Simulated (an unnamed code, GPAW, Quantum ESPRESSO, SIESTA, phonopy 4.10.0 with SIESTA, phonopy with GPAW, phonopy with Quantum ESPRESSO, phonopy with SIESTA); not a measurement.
# MoS2 (P6_3/mmc): zone-centre modes from displaced atoms, part 2 of 2

Is this structure of MoS2 (P6_3/mmc) stable at the zone centre, and do the programs agree?

Quantum ESPRESSO 7.5; DFT LDA, scalar-relativistic, plane waves, JTH PAW pseudopotentials (first level; the others are named where they enter).

So far, lowest optical zone-centre mode (cm⁻¹): step 5 (force constants by phonopy, Quantum ESPRESSO LDA (own cell)) 35.3; step 8 (force constants by phonopy, GPAW LDA (own cell)) 35.5.

The database entry behind the starting cell differs from later determinations by our own check (about 0.3 % long), so it need not match the best structure at ambient conditions.

**10. Relaxing the cell, SIESTA LDA DZP**

A level has its own equilibrium cell, which is sought here; levels that aren't relaxed below take the first one's cell. Strictly confined atomic orbitals (DZP) keep the basis small; forces then carry an error of the basis and a ripple from the real-space grid.

This step: DFT LDA, numerical atomic orbitals (DZP), PseudoDojo norm-conserving pseudopotentials converted to PSML (SIESTA 5.4.2).

File relax.py:

```python
import os
import numpy as np
from ase.io import read, write
from ase.units import Rydberg
from ase.calculators.siesta import Siesta
from ase.calculators.siesta.parameters import Species
from ase.constraints import FixSymmetry
from ase.optimize import BFGS
from ase.filters import FrechetCellFilter

def calculator(label):
    return Siesta(label='siesta', directory=label, command='mpirun -n 4 siesta < PREFIX.fdf > PREFIX.out', xc='PW92', basis_set='DZP',
                  energy_shift=0.005 * Rydberg, mesh_cutoff=800 * Rydberg, spin='non-polarized', pseudo_path=os.path.abspath('pseudo'), symlink_pseudos=True,
                  species=[Species(symbol=e, basis_set='DZP', pseudopotential=e + '.psml') for e in ['Mo', 'S']],
                  fdf_arguments={'kgrid.MonkhorstPack': ['9 0 0 0.0', '0 9 0 0.0', '0 0 2 0.0'], 'SCF.DM.Tolerance': 1e-6, 'MaxSCFIterations': 200, 'SCF.MustConverge': True,
                                 'ElectronicTemperature': '0.01 eV', 'SCF.Mixer.Weight': 0.2, 'SCF.Mixer.History': 8, 'Diag.ParallelOverK': True,
                                 'Grid.CellSampling': ['0.5 0.5 0.0', '0.5 0.0 0.5', '0.0 0.5 0.5']})

atoms = read('POSCAR')
atoms.set_constraint(FixSymmetry(atoms, symprec=1e-3))
atoms.calc = calculator('relax')
opt = BFGS(FrechetCellFilter(atoms), trajectory='relax.traj')
if not opt.run(fmax=0.002, steps=80):
    raise RuntimeError('relaxation not converged')
print('cell', atoms.cell.cellpar().round(4), 'volume per atom', round(atoms.get_volume() / len(atoms), 4))
```

File POSCAR:

```
Mo S 
 1.0000000000000000
     3.1225956988752914    0.0000000000000000    0.0000000000000000
    -1.5612978744376460    2.7042471865402695    0.0000000000000000
     0.0000000000000000    0.0000000000000000   12.0661982999999982
 Mo  S  
   2   4
Direct
  0.3333333333333333  0.6666666666666666  0.2500000000000000
  0.6666666666666666  0.3333333333333333  0.7500000000000000
  0.3333333333333333  0.6666666666666666  0.6212173999999999
  0.6666666666666666  0.3333333333333333  0.1212174000000000
  0.3333333333333333  0.6666666666666666  0.8787826000000000
  0.6666666666666666  0.3333333333333333  0.3787826000000000
```

Run with:

```bash
$ python relax.py
```

Relaxation path:

| step | energy less that of the first step (eV) | largest force (eV/Å) | volume (Å³) |
| --- | --- | --- | --- |
| 1 | 0.0000 | 0.4208 | 101.89 |
| 2 | -0.0106 | 0.2591 | 102.08 |
| 3 | -0.0173 | 0.0127 | 102.39 |
| 4 | -0.0176 | 0.0025 | 102.40 |
| 5 | -0.0207 | 0.0535 | 102.41 |
| 6 | -0.0223 | 0.0400 | 102.32 |
| 7 | -0.0233 | 0.0076 | 102.15 |
| 8 | -0.0238 | 0.0409 | 101.99 |
| 9 | -0.0244 | 0.0716 | 101.73 |
| 10 | -0.0255 | 0.0861 | 101.29 |
| 11 | -0.0263 | 0.0612 | 100.85 |
| 12 | -0.0267 | 0.0204 | 100.71 |
| 13 | -0.0267 | 0.0017 | 100.75 |
| 14 | -0.0267 | 0.0006 | 100.77 |

```
conventional cell, symmetrised  before   after  change
                         a (Å)   3.123   3.135  +0.4 %
                         b (Å)   3.123   3.135  +0.4 %
                         c (Å)  12.066  11.839  -1.9 %
              volume (Å³/atom)   16.98   16.80  -1.1 %
```

The atoms that moved most (Å, as changes of fractional coordinates times the final cell):

```csv
atom,dx,dy,dz,length
S3,0.000,0.000,-0.043,0.043
S5,0.000,0.000,0.043,0.043
S6,0.000,0.000,0.043,0.043
S4,0.000,0.000,-0.043,0.043
```

The relaxed structure:

```xyz
6
Lattice="3.1351 0.0000 0.0000 -1.5675 2.7150 0.0000 0.0000 0.0000 11.8390" Properties=species:S:1:pos:R:3 pbc="T T T"
Mo    0.0000    1.8100    2.9597
Mo    1.5675    0.9050    8.8792
S     0.0000    1.8100    7.3118
S     1.5675    0.9050    1.3923
S     0.0000    1.8100   10.4467
S     1.5675    0.9050    4.5272
```

Numbers from this step:

```
volume per atom : 16.80 Å³
```

Its volume is 1.1 % below that of the first level.

**11. Displaced cells, SIESTA LDA DZP (own cell)**

File forces.py:

```python
import os
import numpy as np
from ase.io import read, write
from ase.units import Rydberg
from ase.calculators.siesta import Siesta
from ase.calculators.siesta.parameters import Species
from glob import glob

def calculator(label):
    return Siesta(label='siesta', directory=label, command='mpirun -n 4 siesta < PREFIX.fdf > PREFIX.out', xc='PW92', basis_set='DZP',
                  energy_shift=0.005 * Rydberg, mesh_cutoff=800 * Rydberg, spin='non-polarized', pseudo_path=os.path.abspath('pseudo'), symlink_pseudos=True,
                  species=[Species(symbol=e, basis_set='DZP', pseudopotential=e + '.psml') for e in ['Mo', 'S']],
                  fdf_arguments={'kgrid.MonkhorstPack': ['9 0 0 0.0', '0 9 0 0.0', '0 0 2 0.0'], 'SCF.DM.Tolerance': 1e-6, 'MaxSCFIterations': 200, 'SCF.MustConverge': True,
                                 'ElectronicTemperature': '0.01 eV', 'SCF.Mixer.Weight': 0.2, 'SCF.Mixer.History': 8, 'Diag.ParallelOverK': True,
                                 'Grid.CellSampling': ['0.5 0.5 0.0', '0.5 0.0 0.5', '0.0 0.5 0.5']})

forces = []
for name in sorted(glob('POSCAR-*')):
    atoms = read(name, format='vasp')
    atoms.calc = calculator(name.replace('POSCAR', 'disp'))
    forces.append(atoms.get_forces())
    print(name, 'energy', round(atoms.get_potential_energy(), 6), 'eV  largest force', round(float(abs(forces[-1]).max()), 5), 'eV/A', flush=True)
np.save('forces.npy', np.array(forces))
```

File POSCAR:

```
Mo S 
 1.0000000000000000
     3.1350650889622167    0.0000000000000000    0.0000000000000000
    -1.5675325194811078    2.7150460239927581    0.0000000000000000
     0.0000000000000000    0.0000000000000000   11.8389722999999965
 Mo  S  
   2   4
Direct
  0.3333333333333333  0.6666666666666666  0.2500000000000000
  0.6666666666666666  0.3333333333333333  0.7500000000000001
  0.3333333333333333  0.6666666666666666  0.6176039000000000
  0.6666666666666666  0.3333333333333333  0.1176039000000000
  0.3333333333333333  0.6666666666666666  0.8823961000000000
  0.6666666666666666  0.3333333333333333  0.3823961000000000
```

File displace.py:

```python
import phonopy
from phonopy.interface.calculator import read_crystal_structure, write_supercells_with_displacements

cell, info = read_crystal_structure('POSCAR', interface_mode='vasp')
ph = phonopy.Phonopy(cell, supercell_matrix=[1, 1, 1], primitive_matrix='P')
ph.generate_displacements(distance=0.02)
write_supercells_with_displacements('vasp', ph.supercell, ph.supercells_with_displacements)
ph.save('phonopy_disp.yaml')
print(len(ph.supercells_with_displacements), 'displaced supercells of', len(ph.supercell), 'atoms')
```

Run with:

```bash
$ python displace.py
$ python forces.py
```

Worked out from the results:

```
net force left over, by displaced cell : 9.70e-4, 6.40e-4, 6.40e-4 eV/Å
```

The largest force components lie between 0.34 and 0.61 eV/Å.

**12. From forces to phonons, SIESTA LDA DZP (own cell)**

File phonons.py:

```python
import numpy as np
import phonopy

ph = phonopy.load('phonopy_disp.yaml', produce_fc=False, is_nac=False)
f = np.load('forces.npy')
ph.forces = f - f.mean(axis=1, keepdims=True)
ph.produce_force_constants()
ph.symmetrize_force_constants()
ph.run_qpoints([[0, 0, 0]])
print('THz', np.round(ph.qpoints.frequencies[0], 3))
ph.set_irreps([0, 0, 0], degeneracy_tolerance=0.05)
ph.show_irreps()
```

Run with:

```bash
$ python phonons.py
```

Numbers from this step:

- highest optical zone-centre mode (no LO-TO term): 474.7 cm⁻¹
- lowest optical zone-centre mode: 41.05 cm⁻¹

No LO-TO term; unit eigenvectors of the mass-weighted matrix. The modes at Γ (shares of kinetic energy by element, %):

```csv
mode,frequency (cm⁻¹),Mo %,S %
1,0.0,60,40
2,0.0,60,40
3,0.0,60,40
4,41.0,60,40
5,41.0,60,40
6,69.3,61,39
7,284.9,0,100
8,284.9,0,100
9,289.0,0,100
10,289.0,0,100
11,385.0,40,60
12,385.0,40,60
13,386.1,40,60
14,386.1,40,60
15,409.6,0,100
16,418.1,0,100
17,468.3,40,60
18,474.7,39,61
```

The highest optical mode goes from 475.3 cm⁻¹ in the first level to 474.7 cm⁻¹, in a cell 1.1 % smaller.

**13. The two compared: Quantum ESPRESSO LDA JTH PAW 40 (own cell) and SIESTA LDA DZP (own cell)**

Modes are paired by rank here, not by symmetry.

Numbers from this step:

| Property | Result |
| --- | --- |
| root-mean-square difference | 4.81 cm⁻¹ |
| largest difference | 12.79 cm⁻¹ |

The 12 of 15 modes that differ most. Frequencies side by side:

```csv
q (reciprocal lattice),mode,Quantum ESPRESSO LDA JTH PAW 40 (own cell) (cm⁻¹),SIESTA LDA DZP (own cell) (cm⁻¹)
0 0 0,4,35.32,41.05
0 0 0,5,35.32,41.05
0 0 0,6,56.48,69.27
0 0 0,7,288.3,284.9
0 0 0,8,288.3,284.9
0 0 0,9,290.9,289
0 0 0,11,389.2,385
0 0 0,12,389.2,385
0 0 0,13,389.6,386.1
0 0 0,14,389.6,386.1
0 0 0,16,413.7,418.1
0 0 0,17,471.4,468.3
```

The largest difference on the solved modes is 12.8 cm⁻¹, 2.7 % of the first level's highest frequency, between 56 and 69 cm⁻¹ as paired by rank.

**14. The ladder**

Results are set side by side.

Optical modes at the zone centre, no LO-TO term. Levels:

| level | volume (Å³/atom) | highest (cm⁻¹) | median (cm⁻¹) | lowest optical (cm⁻¹) | imaginary modes |
| --- | --- | --- | --- | --- | --- |
| Quantum ESPRESSO LDA JTH PAW 40 (own cell) | 16.98 | 475.3 | 389.2 | 35.3 | 0 |
| GPAW LDA 600 (own cell) | 16.94 | 474.5 | 388.1 | 35.5 | 0 |
| SIESTA LDA DZP (own cell) | 16.8 | 474.7 | 385 | 41 | 0 |

The highest mode spans 474.5 to 475.3 cm⁻¹ over the rows.

**15. What came out**

```
space group after relaxation                                                : P6_3/mmc
highest and lowest optical mode, Quantum ESPRESSO LDA JTH PAW 40 (own cell) : 475 and 35 cm⁻¹
highest and lowest optical mode, GPAW LDA 600 (own cell)                    : 474 and 36 cm⁻¹
highest and lowest optical mode, SIESTA LDA DZP (own cell)                  : 475 and 41 cm⁻¹
highest optical zone-centre mode (no LO-TO term) (first level)              : 475.3 cm⁻¹
```

**Reading.** With Quantum ESPRESSO LDA the optical modes of MoS2 at the zone centre run from 35 to 475 cm⁻¹, so it is stable at Γ. Without the LO-TO term the highest polar mode is the transverse one. Each in its own relaxed cell, GPAW LDA 600 misses Quantum ESPRESSO LDA JTH PAW 40 by 0.20 %, and SIESTA LDA DZP, the farthest, misses it by 1.0 % of its highest frequency (root mean square). GPAW LDA 600 (own cell) and SIESTA LDA DZP (own cell) stand 0.95 % apart by the same measure. Where modes are paired by rank, a crossing of modes can hide larger changes than these shares show. No row of the table has an imaginary mode at the zone centre; other wavevectors were not solved. No LO-TO term was added to the displaced-cell results, so polar modes near Γ lack their splitting. These are harmonic frequencies at zero temperature: anharmonic shifts and linewidths and thermal expansion are left out. The unnamed code's run uses PAW files made for PBE under another functional.

[Host names and launcher messages were left out of these logs when they were recorded.]

[Logs are printed without paths, hosts, clocks, repeated set-up lines and the standing remarks that a program may print on its own settings, such as how far it seeks lower states.]

[Hosts, paths, dates, database ids (printed as entryN), source tags and the programs' standing remarks are cut or masked in the printed files.]
